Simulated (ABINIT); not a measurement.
# A GW chain in ABINIT: Diamond (Fd-3m, 2 atoms a cell), part 2 of 3

Wanted: ground state, empty states, screening and self-energy for Diamond (Fd-3m, 2 atoms a cell).

ABINIT 10.8.3; LDA and many-body steps on it, plane waves. Known limits of the many-body steps: not at the basis limit; coarse k mesh.

So far. Step 2 (Ground state): The gap is indirect, with the least direct gap 1.38 eV higher.

## Step 3: Bands along the symmetry lines

Level of this step: DFT, LDA, plane waves, norm-conserving pseudopotentials (ABINIT).

Levels along a band path, at the cheap level, show where the edges lie and whether the meshes to come will hold them.

run.abi

```
acell 3*1.0 Angstrom
rprim 
  -0.000000000000 1.783370000000 1.783370000000
  1.783370000000 -0.000000000000 1.783370000000
  1.783370000000 1.783370000000 0.000000000000
ntypat 1
znucl 6
natom 2
typat 1 1
xred 
  0.000000000000 0.000000000000 -0.000000000000
  0.250000000000 0.250000000000 0.250000000000
pp_dirpath "pseudos"
pseudos "C.upf"
ecut 37
iscf -2
irdden 1
kptopt 0
nkpt 50
kpt 
  0.00000000 0.00000000 0.00000000
  0.06250000 0.00000000 0.06250000
  0.12500000 0.00000000 0.12500000
  0.18750000 0.00000000 0.18750000
  0.25000000 0.00000000 0.25000000
  0.31250000 0.00000000 0.31250000
  0.37500000 0.00000000 0.37500000
  0.43750000 0.00000000 0.43750000
  0.50000000 0.00000000 0.50000000
  0.51562500 0.03125000 0.51562500
  0.53125000 0.06250000 0.53125000
  0.54687500 0.09375000 0.54687500
  0.56250000 0.12500000 0.56250000
  0.57812500 0.15625000 0.57812500
  0.59375000 0.18750000 0.59375000
  0.60937500 0.21875000 0.60937500
  0.62500000 0.25000000 0.62500000
  0.37500000 0.37500000 0.75000000
  0.32812500 0.32812500 0.65625000
  0.28125000 0.28125000 0.56250000
  0.23437500 0.23437500 0.46875000
  0.18750000 0.18750000 0.37500000
  0.14062500 0.14062500 0.28125000
  0.09375000 0.09375000 0.18750000
  0.04687500 0.04687500 0.09375000
  0.00000000 0.00000000 0.00000000
  0.06250000 0.06250000 0.06250000
  0.12500000 0.12500000 0.12500000
  0.18750000 0.18750000 0.18750000
  0.25000000 0.25000000 0.25000000
  0.31250000 0.31250000 0.31250000
  0.37500000 0.37500000 0.37500000
  0.43750000 0.43750000 0.43750000
  0.50000000 0.50000000 0.50000000
  0.50000000 0.46875000 0.53125000
  0.50000000 0.43750000 0.56250000
  0.50000000 0.40625000 0.59375000
  0.50000000 0.37500000 0.62500000
  0.50000000 0.34375000 0.65625000
  0.50000000 0.31250000 0.68750000
  0.50000000 0.28125000 0.71875000
  0.50000000 0.25000000 0.75000000
  0.50000000 0.21875000 0.71875000
  0.50000000 0.18750000 0.68750000
  0.50000000 0.15625000 0.65625000
  0.50000000 0.12500000 0.62500000
  0.50000000 0.09375000 0.59375000
  0.50000000 0.06250000 0.56250000
  0.50000000 0.03125000 0.53125000
  0.50000000 0.00000000 0.50000000
istwfk *1
nband 14
nbdbuf 5
tolwfr 1e-07
nstep 50
prtwf 0
prtvol 0
indata_prefix "in"
outdata_prefix "out"
tmpdata_prefix "tmp"
```

Launch:

```console
$ OMP_NUM_THREADS=1 mpirun -n 4 abinit run.abi > log
```

Numbers of over 12 decimals in the logs are rounded to 6 here.

What it wrote:

```text
.Version 10.8.3 of ABINIT. v10.8.2 released Aug 2026.

 Symmetries : space group Fd -3 m (#227); Bravais cF (face-center cubic)
[... echo of the input left out ...]
== DATASET  1 ==================================================================
-   mpi_nproc: 4, omp_nthreads: 1 (-1 if OMP is not activated)

--- !DatasetInfo
iteration_state: {dtset: 1, }
dimensions: {natom: 2, nkpt: 50, mband: 14, nsppol: 1, nspinor: 1, nspden: 1, mpw: 869, }
cutoff_energies: {ecut:  37.0, pawecutdg:  -1.0, }
electrons: {nelect:   8.00000000E+00, charge:   0.00000000E+00, occopt:   1.00000000E+00, tsmear:   1.00000000E-02, }

 Real(R)+Recip(G) space primitive vectors, cartesian coordinates (Bohr,Bohr^-1):
 R(1)=  0.0000000  3.3700809  3.3700809  G(1)= -0.1483644  0.1483644  0.1483644
 R(2)=  3.3700809  0.0000000  3.3700809  G(2)=  0.1483644 -0.1483644  0.1483644
 R(3)=  3.3700809  3.3700809  0.0000000  G(3)=  0.1483644  0.1483644 -0.1483644
 Unit cell volume ucvol=  7.6551017E+01 bohr^3
 Angles (23,13,12)=  6.00000000E+01  6.00000000E+01  6.00000000E+01 degrees

 getcut: wavevector=  0.0000  0.0000  0.0000  ngfft=  30  30  30
         ecut(hartree)=     37.000   => boxcut(ratio)=   2.30135

 getcut : COMMENT -
  Note that boxcut > 2.2 ; recall that boxcut=Gcut(box)/Gcut(sphere) = 2
  is sufficient for exact treatment of convolution.
  Such a large boxcut is a waste : you could raise ecut
  e.g. ecut=   48.989798 Hartrees makes boxcut=2

--- Pseudopotential description ------------------------------------------------
- C Generated using ONCVPSP code by D. R. Hamann
-  6.00000   4.00000  180309                  znucl, zion, pspdat
12 -1012 1 -1 1234                            pspcod,pspxc,lmax,lloc,mmax
     nproj     2     2
  pspatm : epsatm=    4.35103003
         --- l  ekb(1:nproj) -->
             0    6.431505    0.400560
             1   -4.185684   -0.892924
 pspatm: atomic psp has been read  and splines computed

--------------------------------------------------------------------------------

================================================================================
 prteigrs : about to open file out_EIG
 Non-SCF case, kpt    1 (  0.00000  0.00000  0.00000), residuals and eigenvalues=
  6.53E-09  7.86E-09  8.86E-08  9.17E-09  5.10E-08  1.93E-08  5.11E-08  3.53E-08
  5.09E-08  5.20E-08  8.67E-08  3.93E-08  4.19E-08  6.30E-08
 -4.1574E-01  3.6879E-01  3.6879E-01  3.6879E-01  5.7315E-01  5.7315E-01
  5.7315E-01  8.6555E-01  1.0668E+00  1.3603E+00  1.3603E+00  1.3748E+00
  1.3748E+00  1.3748E+00
 Non-SCF case, kpt    2 (  0.06250  0.00000  0.06250), residuals and eigenvalues=
  7.11E-09  3.37E-08  6.23E-08  6.67E-09  2.50E-08  2.17E-08  6.60E-08  1.04E-08
[...]
1.3872E+00  1.4832E+00
 Non-SCF case, kpt    3 (  0.12500  0.00000  0.12500), residuals and eigenvalues=
  9.04E-08  2.44E-08  5.42E-08  1.95E-08  6.75E-08  1.00E-08  3.98E-08  5.29E-08
[...]
1.4242E+00  1.5487E+00
[...]
Non-SCF case, kpt   49 (  0.50000  0.03125  0.53125), residuals and eigenvalues=
[...]
1.8015E+00  1.8015E+00
 Non-SCF case, kpt   50 (  0.50000  0.00000  0.50000), residuals and eigenvalues=
[...]
1.7906E+00  1.7906E+00

--- !ResultsGS
iteration_state: {dtset: 1, }
comment   : Summary of ground state results
lattice_vectors:
- [ -0.0000000,   3.3700809,   3.3700809, ]
- [  3.3700809,  -0.0000000,   3.3700809, ]
- [  3.3700809,   3.3700809,   0.0000000, ]
lattice_lengths: [   4.76601,    4.76601,    4.76601, ]
lattice_angles: [ 60.000,  60.000,  60.000, ] # degrees, (23, 13, 12)
lattice_volume:   7.6551017E+01
convergence: {deltae:  0.000E+00, res2:  0.000E+00, residm:  9.978E-08, diffor:  0.000E+00, }
etotal    :  -1.20638261E+01
entropy   :   0.00000000E+00
fermie    :   3.68790911E-01
cartesian_stress_tensor: null
pressure_GPa: null
xred      :
- [  0.0000E+00,   0.0000E+00,   0.0000E+00,  C]
- [  2.5000E-01,   2.5000E-01,   2.5000E-01,  C]
cartesian_forces: null
force_length_stats: {min: null, max: null, mean: null, }

 Integrated electronic density in atomic spheres:
 ------------------------------------------------
 Atom  Sphere_radius  Integrated_density
    1        2.00000          4.69161343
    2        2.00000          4.65376417
================================================================================

 ----iterations are completed or convergence reached----

 Mean square residual over all n,k,spin=   37.917E-09; max=  99.778E-09
 reduced coordinates (array xred) for    2 atoms
       0.000000000000      0.000000000000      0.000000000000
       0.250000000000      0.250000000000      0.250000000000

 cartesian coordinates (angstrom) at end:
    1      0.000000     0.000000     0.000000
    2      0.891685     0.891685     0.891685
 length scales=  1.889726125908  1.889726125908  1.889726125908 bohr
              =  1.000000000000  1.000000000000  1.000000000000 angstroms
 prteigrs : about to open file out_EIG
 Eigenvalues (hartree) for nkpt=  50  k points:
 kpt#   1, nband= 14, wtk=  1.00000, kpt=  0.0000  0.0000  0.0000 (reduced coord)
[...]
kpt#   2, nband= 14, wtk=  1.00000, kpt=  0.0625  0.0000  0.0625 (reduced coord)
[...]
kpt#   3, nband= 14, wtk=  1.00000, kpt=  0.1250  0.0000  0.1250 (reduced coord)
[...]
kpt#  49, nband= 14, wtk=  1.00000, kpt=  0.5000  0.0313  0.5313 (reduced coord)
  -0.09467   -0.09467    0.13364    0.13364    0.54914    0.54914    0.97696    0.97696
   1.20749    1.20749    1.55122    1.55122    1.80149    1.80149
 kpt#  50, nband= 14, wtk=  1.00000, kpt=  0.5000  0.0000  0.5000 (reduced coord)
  -0.09555   -0.09555    0.13663    0.13663    0.54369    0.54369    0.97942    0.97942
   1.21064    1.21064    1.55712    1.55712    1.79064    1.79064

== END DATASET(S) ==============================================================
================================================================================

 -outvars: echo values of variables after computation  --------
            nband          14
             nkpt          50
          spgroup         227
 [... the other variables as echoed above ...]

 Calculation completed.
```

Wall time 3 s (4 MPI ranks of Arm Neoverse V1, shared host); peak memory 0.07 GiB; 12 s of CPU time.

This step gave:

```yaml
gap: 4.142 eV
k_of_the_valence_top: 0, 0, 0
k_of_the_conduction_bottom: 0.375, 0, 0.375
least_direct_gap: 5.561 eV
```

The gap is 4.142 eV, −0.036 eV from the run before at this level.

Electronic bands along the path, in eV, zero at the top of the highest filled band; v1 is the highest filled band, c1 the lowest empty one:

| point | v4 | v3 | v2 | v1 | c1 | c2 | c3 | c4 |
| --- | --- | --- | --- | --- | --- | --- | --- | --- |
| Γ | -21.35 | 0.00 | 0.00 | 0.00 | 5.56 | 5.56 | 5.56 | 13.52 |
| halfway | -19.07 | -4.41 | -4.13 | -4.13 | 4.44 | 10.24 | 11.51 | 11.51 |
| X | -12.64 | -12.64 | -6.32 | -6.32 | 4.76 | 4.76 | 16.62 | 16.62 |
| halfway | -12.54 | -12.38 | -7.60 | -6.08 | 4.99 | 6.65 | 15.95 | 16.29 |
| U | -12.79 | -11.61 | -9.38 | -5.38 | 5.67 | 10.70 | 14.24 | 15.52 |
| jump to K | -12.79 | -11.61 | -9.38 | -5.38 | 5.67 | 10.70 | 14.24 | 15.52 |
| halfway | -18.79 | -6.44 | -5.57 | -1.75 | 8.11 | 8.65 | 10.02 | 13.63 |
| Γ | -21.35 | 0.00 | 0.00 | 0.00 | 5.56 | 5.56 | 5.56 | 13.52 |
| halfway | -19.63 | -6.55 | -1.75 | -1.75 | 7.75 | 7.75 | 8.22 | 14.56 |
| L | -15.51 | -13.39 | -2.81 | -2.81 | 8.43 | 8.43 | 9.04 | 15.40 |
| halfway | -14.50 | -12.36 | -6.28 | -4.71 | 8.22 | 9.49 | 13.04 | 14.72 |
| W | -11.80 | -11.80 | -8.38 | -8.38 | 10.50 | 10.50 | 12.35 | 12.35 |
| halfway | -12.28 | -12.28 | -7.34 | -7.34 | 6.85 | 6.85 | 15.43 | 15.43 |
| X | -12.64 | -12.64 | -6.32 | -6.32 | 4.76 | 4.76 | 16.62 | 16.62 |

The electronic bands as a text plot (rows in eV, shown from -8.0 to 10.1 only):

```
    9.8 |    +           +    +++                     ++ + +
    9.0 |                       +              +++++++  +   +
    8.3 |       ++            +++++         ++++++++++++
    7.5 |  ++           +   ++     ++      ++
    6.7 |         +    +   +     ++      ++                  +
    6.0 | +               +        +++  +                     +
    5.2 |++++      ++ ++++            ++                       ++
    4.5 |    ++++++++++
    3.7 |
    3.0 |
    2.2 |
    1.4 |
    0.7 |
   -0.1 |**                        ******
   -0.8 | *                      **  *  ***
   -1.6 |  **                   *          **
   -2.3 |    *                **   **    **  ***
   -3.1 |    *                                  *****
   -3.8 |     **            **   **                 **
   -4.6 |     **           *     **        *          *
   -5.4 |       **       **     *                    * *
   -6.1 |       *********       *                     *         *
   -6.9 |             *       **            *           *     **
   -7.6 |              *                               * *   *
         Γ           X  U|K            Γ         L        W     X
```

## Step 4: Empty states on the mesh, 6×6×6 mesh, 66 bands

The sums over transitions need many empty states on a uniform mesh; this step solves for them.

run.abi

```
acell 3*1.0 Angstrom
rprim 
  -0.000000000000 1.783370000000 1.783370000000
  1.783370000000 -0.000000000000 1.783370000000
  1.783370000000 1.783370000000 0.000000000000
ntypat 1
znucl 6
natom 2
typat 1 1
xred 
  0.000000000000 0.000000000000 -0.000000000000
  0.250000000000 0.250000000000 0.250000000000
pp_dirpath "pseudos"
pseudos "C.upf"
ecut 37
ngkpt 6 6 6
nshiftk 1
shiftk 0 0 0
kptopt 1
chksymbreak 0
irdden 1
istwfk *1
nband 66
prtvol 0
optdriver 6
gwr_task "HDIAGO"
paral_kgb 0
occopt 1
indata_prefix "in"
outdata_prefix "out"
tmpdata_prefix "tmp"
```

What it wrote:

```text
[banner, memory and clock lines left out]
.Version 10.8.3 of ABINIT. v10.8.2 released Aug 2026.

 Symmetries : space group Fd -3 m (#227); Bravais cF (face-center cubic)
[... echo of the input left out ...]
== DATASET  1 ==================================================================
-   mpi_nproc: 4, omp_nthreads: 1 (-1 if OMP is not activated)

--- !DatasetInfo
iteration_state: {dtset: 1, }
dimensions: {natom: 2, nkpt: 16, mband: 66, nsppol: 1, nspinor: 1, nspden: 1, mpw: 869, }
cutoff_energies: {ecut:  37.0, pawecutdg:  -1.0, }
electrons: {nelect:   8.00000000E+00, charge:   0.00000000E+00, occopt:   1.00000000E+00, tsmear:   1.00000000E-02, }

.Using double precision arithmetic; gwpc =  8

- Reading GS density from: in_DEN

--- Pseudopotential description ------------------------------------------------
- C Generated using ONCVPSP code by D. R. Hamann
-  6.00000   4.00000  180309                  znucl, zion, pspdat
12 -1012 1 -1 1234                            pspcod,pspxc,lmax,lloc,mmax
     nproj     2     2
  pspatm : epsatm=    4.35103003
         --- l  ekb(1:nproj) -->
             0    6.431505    0.400560
             1   -4.185684   -0.892924
 pspatm: atomic psp has been read  and splines computed

   6.96164805E+01                                ecore*ucvol(ha*bohr**3)

 Total charge density [el/Bohr^3]
)     Maximum=    2.9783E-01  at reduced coord.    0.2000    0.2000    0.4333
)     Minimum=    1.3873E-02  at reduced coord.    0.5000    0.5000    0.5000
   Integrated=    8.0000E+00

 === KS gaps after direct diagonalization ===
 Indirect band gap semiconductor
 Fundamental gap:     4.162 (eV)
   VBM:    10.035 (eV) at k: [ 0.0000E+00,  0.0000E+00,  0.0000E+00]
   CBM:    14.197 (eV) at k: [ 3.3333E-01,  3.3333E-01,  0.0000E+00]
 Direct gap:         5.561 (eV) at k: [ 0.0000E+00,  0.0000E+00,  0.0000E+00]

== END DATASET(S) ==============================================================

 -outvars: echo values of variables after computation  --------
           etotal      0.0000000000E+00
            nband          66
             nkpt          16
          spgroup         227
 [... the other variables as echoed above ...]

 Calculation completed.
```

The job ended after 4.5 s (4 MPI ranks; peak memory 0.27 GiB; 18 s of CPU time).

Numbers from this step:

- gap: 4.162 eV
- k of the valence top: 0, 0, 0
- k of the conduction bottom: 0.3333, 0.3333, 0
- least direct gap: 5.561 eV
- k points computed: 16
- lowest point of the top converged band, above the valence top: 128.3098 eV

On this mesh the gap is 4.162 eV.

## Step 5: Screening, 6×6×6 mesh, 58 bands, screening to 244.9 eV

The RPA dielectric matrix is built and inverted for each q.

This step: RPA screening on LDA, plane waves, norm-conserving pseudopotentials.

Edit run.abi of step 4 so:

```diff
@@ -20,10 +20,11 @@
 chksymbreak 0
-irdden 1
 istwfk *1
-nband 66
-prtvol 0
-optdriver 6
-gwr_task "HDIAGO"
-paral_kgb 0
 occopt 1
+irdwfk 1
+optdriver 3
+nband 58
+ecuteps 9
+inclvkb 2
+awtr 1
+symchi 1
 indata_prefix "in"
```

What it wrote:

```text
.Version 10.8.3 of ABINIT. v10.8.2 released Aug 2026.

 Symmetries : space group Fd -3 m (#227); Bravais cF (face-center cubic)
[... echo of the input left out ...]
== DATASET  1 ==================================================================
-   mpi_nproc: 4, omp_nthreads: 1 (-1 if OMP is not activated)

--- !DatasetInfo
iteration_state: {dtset: 1, }
dimensions: {natom: 2, nkpt: 16, mband: 58, nsppol: 1, nspinor: 1, nspden: 1, mpw: 869, }
cutoff_energies: {ecut:  37.0, pawecutdg:  -1.0, }
electrons: {nelect:   8.00000000E+00, charge:   0.00000000E+00, occopt:   1.00000000E+00, tsmear:   1.00000000E-02, }

 SCREENING: Calculation of the susceptibility and dielectric matrices

 Based on a program developped by R.W. Godby, V. Olevano, G. Onida, and L. Reining.
 Incorporated in ABINIT by V. Olevano, G.-M. Rignanese, and M. Torrent.
.Using double precision arithmetic ; gwpc =  8

[... cell and pseudopotentials left out ...]
--------------------------------------------------------------------------------

 ==== K-mesh for the wavefunctions ====
 Number of points in the irreducible wedge :    16
[... list of points left out ...]
 Together with 48 symmetry operations and time-reversal symmetry
 yields   216 points in the full Brillouin Zone.

 ==== Q-mesh for the screening function ====
 Number of points in the irreducible wedge :    16
[... list of points left out ...]
 Together with 48 symmetry operations and time-reversal symmetry
 yields   216 points in the full Brillouin Zone.

 setmesh: FFT mesh size selected  =    20x   20x   20
          total number of points  =         8000

 vcoul_init : cutoff-mode = AUXILIARY_FUNCTION
 q-points for optical limit:   1
     1)      0.000010    0.000020    0.000030

- screening: taking advantage of time-reversal symmetry
- Maximum band index for partially occupied states nbvw = 4
- Remaining bands to be divided among processors   nbcw = 54
- Number of bands treated by each node ~13

 Number of electrons calculated from density =    8.0000; Expected =    8.0000
 average of density, n =  0.104505
 r_s =    1.3170
 omega_plasma =   31.1835 [eV]

 calculating chi0 at frequencies [eV] :
  1    0.000000E+00    0.000000E+00
  2    0.000000E+00    3.118352E+01

--------------------------------------------------------------------------------
  q-point number  1        q = ( 0.000000, 0.000000, 0.000000) [r.l.u.]
--------------------------------------------------------------------------------
[... chi0 elements left out ...]
 For q-point:  0.000010 0.000020 0.000030
  dielectric constant =   5.7750
  dielectric constant without local fields =   6.2256

  Average fulfillment of the sum rule on Im[epsilon] for q-point    1 :     86.16  [%]
[... wings left out ...]
  q-point number  2        q = ( 0.166667, 0.000000, 0.000000) [r.l.u.]
--------------------------------------------------------------------------------
[... chi0 elements left out ...]
  Average fulfillment of the sum rule on Im[epsilon] for q-point    2 :     96.79  [%]

 [... 14 further q-points ...]
```

Run time: 10 s. Hardware: 4 MPI ranks; peak memory 0.43 GiB; 41 s of CPU time.

This step gave:

```
ε∞ with local fields, on this mesh, along the program's q direction : 5.775
the same without local fields                                       : 6.226
plasma frequency                                                    : 31.18 eV
plane waves in the screening matrix                                 : 113
```

Local fields lower ε∞ by 7 %. On a Γ-centred mesh this coarse the value itself is usually too large, while a short band sum pulls it down.

[end of part 2 of 3]

[Paths, hosts, dates, memory and timing lines, banners, echoed tables and standing remarks are left out of the program output.]

[Logs are printed without paths, hosts, clocks, repeated set-up lines and the standing remarks that a program may print on its own settings, such as how far it seeks lower states.]

[Runs of the session that timed out or met a known fault of the program may be left out.]

[Hosts, paths, dates, database ids (printed as entryN), source tags and the programs' standing remarks are cut or masked in the printed files.]

[G0W0 gaps are taken among the corrected bands and points alone; a level outside them can change the order at an edge.]

[Where the unnamed code stands beside ABINIT at settings called matched, ABINIT's density can come from a denser mesh and the files from another edition; pairs whose starting gaps differed by over 0.03 eV were left out, so agreement reads better than it is.]
